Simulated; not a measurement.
# SnAs (Fm-3m): from the cell to its phonons

Task: relax SnAs (Fm-3m), then find its harmonic phonons.

Method: DFT PBEsol, scalar-relativistic, plane waves, PAW.

Report form: the programs' logs are mostly left out.

The database entry behind the starting cell differs from later determinations by our own check (an axis about 0.7 % short against later determinations), so it need not match the best structure at ambient conditions.

### 1. Set-up

It takes space group Fm-3m (No. 225, cubic). Conventional cell: a = 5.681 Å, b = 5.681 Å, c = 5.681 Å, α = 90.00°, β = 90.00°, γ = 90.00°. Nearest to Sn lie 6 As at 2.84 Å. As has 6 Sn at 2.84 Å nearest. Farther neighbours are not listed.

### 2. Bringing the structure to rest

Harmonic phonons are second derivatives at a point where the forces vanish, and they are wanted at zero stress, so atoms and cell are relaxed first.

Contents of input.yaml:

```yaml
crystal:
  lattice:
    - [0.0, 2.8405, 2.8405]
    - [2.8405, 0.0, 2.8405]
    - [2.8405, 2.8405, 0.0]
  atoms:
    - { symbol: Sn, position: [0.0, 0.0, 0.0] }
    - { symbol: As, position: [0.5, 0.5, 0.5] }
kpoints:
  mp_grid: { grid: [16, 16, 16] }
hamiltonian:
  xc: pbesol
scf:
  occupations: { method: gaussian, width: 0.1 }
output:
  forces: true
  stress: true
  eigenvalues: true
relax:
  adjacent_minimum: "off"
  f_tol: 0.005
  max_steps: 80
  cell: { stress_tol: 0.05 }
```

Run with:

```
$ dft run input.yaml --threads 4 --pin off --max-ram 7168MiB --backend cpu --events-out ev --progress --plain --runs-dir out
```

Run time: 5.3 s. Hardware: 4 threads of Intel Xeon Platinum 8488C (Sapphire Rapids), shared host; peak memory 0.53 GiB.

Relaxation path:

| step | energy less that of the first step (eV) | largest force component (eV/Å) | pressure (GPa) | volume (Å³) |
| --- | --- | --- | --- | --- |
| 1 | 0.0000 | 0.0000 | 1.29 | 45.84 |
| 2 | 0.0003 | 0.0000 | -1.18 | 47.41 |
| 3 | -0.0029 | 0.0000 | -0.04 | 46.64 |
| 4* | -0.0031 | 0.0000 | -0.04 | 46.64 |

Relaxation steps marked * repeat the geometry before them on a plane-wave basis chosen anew for their cell, so energy and pressure can jump there.

The run keeps the 48 symmetry operations that it works with, so distortions that break them were not tested.

```
conventional cell, symmetrised  before  after  change
                         a (Å)   5.681  5.714  +0.6 %
                         b (Å)   5.681  5.714  +0.6 %
                         c (Å)   5.681  5.714  +0.6 %
              volume (Å³/atom)   22.92  23.32  +1.8 %
```

The relaxed structure:

```cif
data_structure
_symmetry_space_group_name_H-M 'P 1'
_symmetry_Int_Tables_number 1
_cell_length_a 4.0405
_cell_length_b 4.0405
_cell_length_c 4.0405
_cell_angle_alpha 60.000
_cell_angle_beta 60.000
_cell_angle_gamma 60.000
_cell_volume 46.64
loop_
_atom_site_label
_atom_site_type_symbol
_atom_site_fract_x
_atom_site_fract_y
_atom_site_fract_z
_atom_site_occupancy
Sn1 Sn 0.00000 0.00000 0.00000 1
As2 As 0.50000 0.50000 0.50000 1
```

Numbers from this step:

| Item | Value |
| --- | --- |
| pressure | -0.03837 GPa |
| volume per atom | 23.32 Å³ |
| gap on the k-mesh | 0 eV |

In this step the volume went from 22.92 to 23.32 Å³/atom.

### 3. Tight relaxation

Phonons need a cell at rest on their own settings, so the relaxation is repeated with tight tolerances on forces and stress, using the mesh and the filling of the phonon run that follows.

input.yaml, the sections that differ from step 2:

```yaml
crystal:
  lattice:
    - [0.0, 2.8570457594, 2.8570457594]
    - [2.8570457594, 0.0, 2.8570457594]
    - [2.8570457594, 2.8570457594, 0.0]
  atoms:
    - { symbol: Sn, position: [0.0, 0.0, 0.0] }
    - { symbol: As, position: [0.5, 0.5, 0.5] }
scf:
  occupations: { method: methfessel_paxton, width: 0.2 }
relax:
  adjacent_minimum: "off"
  f_tol: 0.001
  max_steps: 60
  cell: { stress_tol: 0.01 }
# kpoints, hamiltonian, output: as in step 2
```

It took 6.8 s on 4 threads; peak memory 0.51 GiB; 21 s of CPU time.

Little changed from the start: no atom moved by 0.005 Å and no cell edge by 0.1 %.

This step gave:

* pressure: 1.06e-4 GPa
* volume per atom: 23.31 Å³

The forces vanish by symmetry and the pressure is 0.000 GPa, within the tolerances set. The cell now holds 23.31 Å³/atom.

### 4. Zone-centre response

The zone centre comes first: it holds the modes that light can see, as far as symmetry allows. No field response is asked, since the mesh shows no gap.

input.yaml, the sections that differ from step 3:

```yaml
crystal:
  lattice:
    - [0.0, 2.8564116226, 2.8564116226]
    - [2.8564116226, 0.0, 2.8564116226]
    - [2.8564116226, 2.8564116226, 0.0]
  atoms:
    - { symbol: Sn, position: [0.0, 0.0, 0.0] }
    - { symbol: As, position: [0.5, 0.5, 0.5] }
output:
  eigenvalues: true
phonons:
  method: dfpt
# kpoints, hamiltonian, scf: as in step 3
# relax: removed
```

Run time: 19 s. Hardware: 4 threads; peak memory 1.2 GiB; 64 s of CPU time.

This step gave:

- sum-rule residual before enforcement: 1.08e-4 eV/Å²
- point group: m-3m
- highest optical mode at the zone centre (no LO-TO term): 97.55 cm⁻¹
- lowest optical zone-centre mode: 97.55 cm⁻¹

Patterns of degenerate modes are one choice out of their space. The modes at Γ (shares of kinetic energy by element, %):

```csv
mode,frequency (cm⁻¹),symmetry,Sn %,As %
1,0.0,acoustic,61,39
2,0.0,acoustic,61,39
3,0.0,acoustic,61,39
4,97.5,T1u,39,61
5,97.5,T1u,39,61
6,97.5,T1u,39,61
```

Displacements in mode 6 (97.5 cm⁻¹), the largest set to 1:
```
Sn1  0.00  0.00 -0.63
As2  0.00  0.00  1.00
```

Before it was imposed, the acoustic sum rule was missed by 1.1e-4 eV/Å². Small misses are needed for a sound result but don't prove that mesh and cutoff are converged. The lowest optical mode is real, 97.5 cm⁻¹.

### 5. Response at finite wavevector

Stability and thermal properties need the whole zone. Linear response on a 4×4×4 q mesh gives force constants as far as a supercell of that size would.

input.yaml, as its differences from that of step 4:

```diff
@@ -18 +18,8 @@
   method: dfpt
+  qmesh: [4, 4, 4]
+  temperatures: { t_max: 1000, t_step: 50 }
+  qpath:
+    path:
+      - [[0.0, 0.0, 0.0], [0.5, 0.0, 0.5], [0.625, 0.25, 0.625]]
+      - [[0.375, 0.375, 0.75], [0.0, 0.0, 0.0], [0.5, 0.5, 0.5], [0.5, 0.25, 0.75], [0.5, 0.0, 0.5]]
+    npoints: 10
```

Run time: 13 min. Hardware: 4 threads; peak memory 5.3 GiB; 49 min of CPU time.

This step gave:

```yaml
sum_rule_residual_before_enforcement: 1.09e-4 eV/Å²
lowest_frequency_on_the_path: 0 cm⁻¹
highest_frequency_on_the_path_or_at_a_solved_wavevector: 161.1 cm⁻¹
mean_frequency: 109.2 cm⁻¹
debye_temperature_second_moment: 212 K
logarithmic_mean_frequency: 102.9 cm⁻¹
lowest_mode_on_the_q_mesh_acoustic_modes_at_gamma_apart: 40.57 cm⁻¹
zero_point_energy_per_atom: 20.3 meV
heat_capacity_at_300_k: 24.33 J/(mol atoms K)
vibrational_entropy_at_300_k: 42.86 J/(mol atoms K)
```

Frequencies (cm⁻¹) solved at each irreducible wavevector; negative means imaginary. Frequencies by wavevector, by row:

```
q in reciprocal lattice units  star  mode 1  mode 2  mode 3  mode 4  mode 5  mode 6
                        0 0 0     1       0       0       0    97.5    97.5    97.5
                     0 0 0.25     8    68.3    68.3    91.5   119.1   119.1   124.8
                     0 0 -0.5     4     107     107   135.2   135.2   145.8   151.2
                  0 0.25 0.25     6    40.6    40.6   106.7   106.7   114.1   149.5
                  0 0.25 -0.5    24    75.5    80.4   101.1     139   139.1   146.1
                 0 0.25 -0.25    12    56.6   102.9   128.7     132   140.1   144.5
                  0 -0.5 -0.5     3      43      43    60.8   123.5   123.5   161.1
              0.25 -0.5 -0.25     6    58.6    58.6   109.8   132.8   142.3   142.3
```

Interpolated from a 4×4×4 q mesh. The phonon branches at the labelled points (cm⁻¹):

```csv
point,branch 1,branch 2,branch 3,branch 4,branch 5,branch 6
Γ,0,0,0,98,98,98
halfway,41,41,107,107,114,150
X,43,43,61,124,124,161
halfway,53,58,60,129,130,155
U,54,76,93,138,140,145
jump to K,54,76,93,138,140,145
halfway,54,89,111,113,134,139
Γ,0,0,0,98,98,98
halfway,68,68,92,119,119,125
L,107,107,135,135,146,151
halfway,82,89,124,139,142,146
W,59,59,110,133,142,142
halfway,54,57,75,132,133,151
X,43,43,61,124,124,161
```

Tetrahedra on a 20×20×20 mesh, mean over bins of 2 cm-1. Interpolated from a 4×4×4 q mesh. Phonon density of states against wavenumber; read off at these points:

```csv
wavenumber (cm⁻¹),phonon density of states (1/cm⁻¹/cell)
1.0,0
5.0,3.0e-5
9.0,1.0e-4
13.0,3.2e-4
19.0,8.2e-4
23.0,0.00149
27.0,0.00198
31.0,0.00289
35.0,0.00386
39.0,0.00574
45.0,0.0204
49.0,0.0237
53.0,0.0291
57.0,0.0691
61.0,0.0508
65.0,0.0413
71.0,0.0356
75.0,0.0341
79.0,0.0331
83.0,0.0329
87.0,0.0332
91.0,0.0336
97.0,0.0458
101.0,0.0480
105.0,0.0393
109.0,0.0333
113.0,0.0419
117.0,0.0456
123.0,0.0509
127.0,0.0646
131.0,0.0716
135.0,0.107
139.0,0.164
141.0,0.185
143.0,0.103
145.0,0.172
149.0,0.0354
153.0,0.0145
157.0,0.00792
161.0,7.3e-4
```

The partial phonon density of states has structure finer than the step of the table below, so its rows give means over 5 cm⁻¹, whole bins alone (the curve runs from -10 to 176 cm⁻¹). Peaks (cm⁻¹: height): As 140.8: 0.124; Sn 57.8: 0.0462, 71.8: 0.0328, 82.3: 0.0316, 101.0: 0.0355, 119.7: 0.0311, 140.8: 0.0337.

Phonopy on the run's constants, 17x17x17 mesh, Gaussian sigma 2.0 cm-1. Interpolated from a 4×4×4 q mesh. Partial phonon density of states against wavenumber; means over each step; values in 1/cm⁻¹/cell:

```
wavenumber (cm⁻¹)       As       Sn
               -5   7.2e-6   8.2e-6
                0   3.6e-5   5.6e-5
                5   6.5e-6   8.8e-6
               10   6.7e-5   1.0e-4
               15   2.8e-4   4.3e-4
               20   3.8e-4   5.7e-4
               25   8.1e-4  0.00119
               30  0.00102  0.00153
               35  0.00159  0.00258
               40  0.00318  0.00636
               45  0.00564   0.0135
               50  0.00743   0.0194
               55   0.0111   0.0331
               60   0.0139   0.0425
               65  0.00924   0.0287
               70  0.00943   0.0291
               75  0.00763   0.0245
               80  0.00753   0.0259
               85  0.00725   0.0257
               90  0.00715   0.0273
               95   0.0116   0.0323
              100   0.0112   0.0345
              105   0.0108   0.0289
              110   0.0139   0.0239
              115   0.0146   0.0259
              120   0.0226   0.0291
              125   0.0315   0.0247
              130   0.0478   0.0248
              135   0.0834   0.0242
              140    0.119   0.0317
              145   0.0960   0.0251
              150   0.0311  0.00934
              155  0.00957  0.00229
              160  0.00306   7.2e-4
              165   1.8e-4   4.5e-5
              170        0        0
```

Second derivatives of the energy by pair, one row for each kind of neighbour of each atom listed. Each entry sums the pair over the periodic images of the supercell that the q mesh stands for, and in a polar crystal it holds the long-range dipole part too. Force constants by pair, by row:

```csv
atom,neighbour,distance (Å),third of the trace (eV/Å²),along the pair's line (eV/Å²)
Sn1,itself,0,4.365,–
Sn1,As,2.856,-0.3438,-1.114
Sn1,Sn,4.04,-0.0646,-0.4646
Sn1,As,4.947,0.0087,0.0164
Sn1,Sn,5.713,-0.35,-0.8833
Sn1,As,6.387,0.0283,0.0577
Sn1,Sn,6.997,0.0013,-0.0078
As2,itself,0,4.414,–
As2,Sn,2.856,-0.3438,-1.114
As2,As,4.04,-0.174,-0.3015
As2,Sn,4.947,0.0087,0.0164
As2,As,5.713,-0.167,-0.4585
As2,Sn,6.387,0.0283,0.0577
As2,As,6.997,-0.0064,-0.0084
```

Harmonic thermodynamic functions per atom, from the density of states. Interpolated from a 4×4×4 q mesh. Thermodynamic functions, by row:

```
T (K)  F_vib (meV/atom)  S (J/mol-atom/K)  C_V (J/mol-atom/K)
    0              20.3                 0                   0
   50              19.3             6.316               11.98
  100             12.98             17.73               20.17
  200            -14.09             33.12                23.6
  300            -53.78             42.86               24.33
  400              -102              49.9                24.6
  500            -156.7              55.4               24.72
  600            -216.5             59.91               24.79
  700            -280.6             63.74               24.83
  800            -348.5             67.06               24.86
  900            -419.5             69.98               24.87
 1000            -493.4             72.61               24.89
```

Harmonic mean-square displacement, third of the trace. Interpolated from a 4×4×4 q mesh. Mean square displacements, by row:

```
T (K)  Sn1 U_eq (Å²)  As2 U_eq (Å²)
    0         0.0017        0.00202
  100        0.00368        0.00359
  300        0.01015        0.00942
  600        0.02013        0.01857
```

Symmetry leaves 8 wavevectors to solve. The lowest mode among them, the acoustic zeros apart, lies at q = (0, 0.25, 0.25) and is real, 40.6 cm⁻¹.

### 6. What came out

```json
{"space group after relaxation (within 0.01 Å)": "Fm-3m", "volume per atom": "23.3 Å³", "electronic character": "no gap on this mesh", "highest optical mode at the zone centre (no LO-TO term)": "97.5 cm⁻¹", "lowest optical zone-centre mode": "97.5 cm⁻¹", "lowest mode on the q mesh (acoustic modes at Γ apart)": "40.6 cm⁻¹", "highest frequency on the path or at a solved wavevector": "161 cm⁻¹", "zero-point energy per atom": "20.3 meV", "heat capacity at 300 K": "24.3 J/(mol atoms K)", "vibrational entropy at 300 K": "42.9 J/(mol atoms K)", "Debye temperature (second moment)": "212 K", "imaginary modes on the 4×4×4 q mesh": "none"}
```

The structure is a minimum as far as tested: no mode is imaginary at the 8 irreducible wavevectors of the 4×4×4 mesh, and the softest away from the acoustic zeros lies at 41 cm⁻¹. The optical modes at Γ form one degenerate level at 98 cm⁻¹. With no gap, or one that is small against the smearing, the frequencies hang on the k mesh and the smearing, most of all near Kohn anomalies. The phonon runs are without spin polarisation, although the cell has an odd electron count. Spin-orbit coupling is left out, which can matter for the heavy elements here. A phonon run warned that its eigensolver left some bands unconverged in a pass. These are harmonic frequencies at zero temperature: anharmonic shifts, linewidths and thermal expansion are left out.

[Logs are printed without paths, hosts, clocks, repeated set-up lines and the standing remarks that a program may print on its own settings, such as how far it seeks lower states.]

[Hosts, paths, dates, database ids (printed as entryN), source tags and the programs' standing remarks are cut or masked in the printed files.]
